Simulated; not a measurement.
### A frame of liquid 80SiO2-20Li2O (mol %) from 1800 K, run at 900 K (75 atoms) in motion

The cell holds 75 atoms: 20 Si, 10 Li and 45 O. Its edges and angles: a = 9.974 Å, b = 9.974 Å, c = 9.974 Å, α = 90.0°, β = 90.0°, γ = 90.0°. 75 atoms (20 Si, 10 Li, 45 O) placed at random at 2.26 g/cm^3, melted at 4000 K for 10 ps at fixed volume with the Morse and Coulomb pair potential with partial charges (Pedone, Malavasi, Menziani, Cormack and Segre, J. Phys. Chem. B 110, 11780 (2006)). Snapshot at the end of a hold of 10 ps at 1800 K and fixed volume.

* method: Kohn-Sham DFT, PBE, PAW (set soft_2), plane waves
* program: unnamed code
* settings of one run: cutoff 420 eV, 1×1×1 k-mesh, Gaussian occupations, smearing width 0.025 eV
* cost: 4 runs, 12 min in all on 4 threads of Arm Neoverse V2, shared host (the runs of this entry)
* notes: One k-point samples the zone, so gaps and level spacings can miss the band edges. The program’s warnings: xc potential rough in thin density. The run spans 0.20 ps, too short for its means to be equilibrium values. The highest filled and lowest empty levels differ by 2.53 eV (at Γ alone); a semilocal functional tends to put such gaps too low. In a disordered cell it changes from sample to sample and from frame to frame. The pressure of a single frame lacks the kinetic term, about 1.7 GPa here.
* mean temperature, second half: 1636 K
* temperature swing, second half: 102.5 K
* slope of the conserved energy against time, by least squares: -0.0013 meV/atom/ps
* free energy per atom: -538.1749 eV/atom
* pressure: 0.2658 GPa
* r.m.s. force component: 1.974 eV/Å
* spacing of highest filled and lowest empty level: 2.53 eV
* wall time of the 4 DFT runs: 12 min

Over the second half of 200 fs the temperature averages 1636 K with swings of 103 K r.m.s. The conserved energy stays within 0.62 meV/atom, peak to peak. The mean temperature of 1636 K lies well off the 900 K of the input: without a thermostat, the energy that the start releases heats the cell.

[Hosts, paths, dates, database ids (printed as entryN), source tags and the programs' standing remarks are cut or masked in the printed files.]
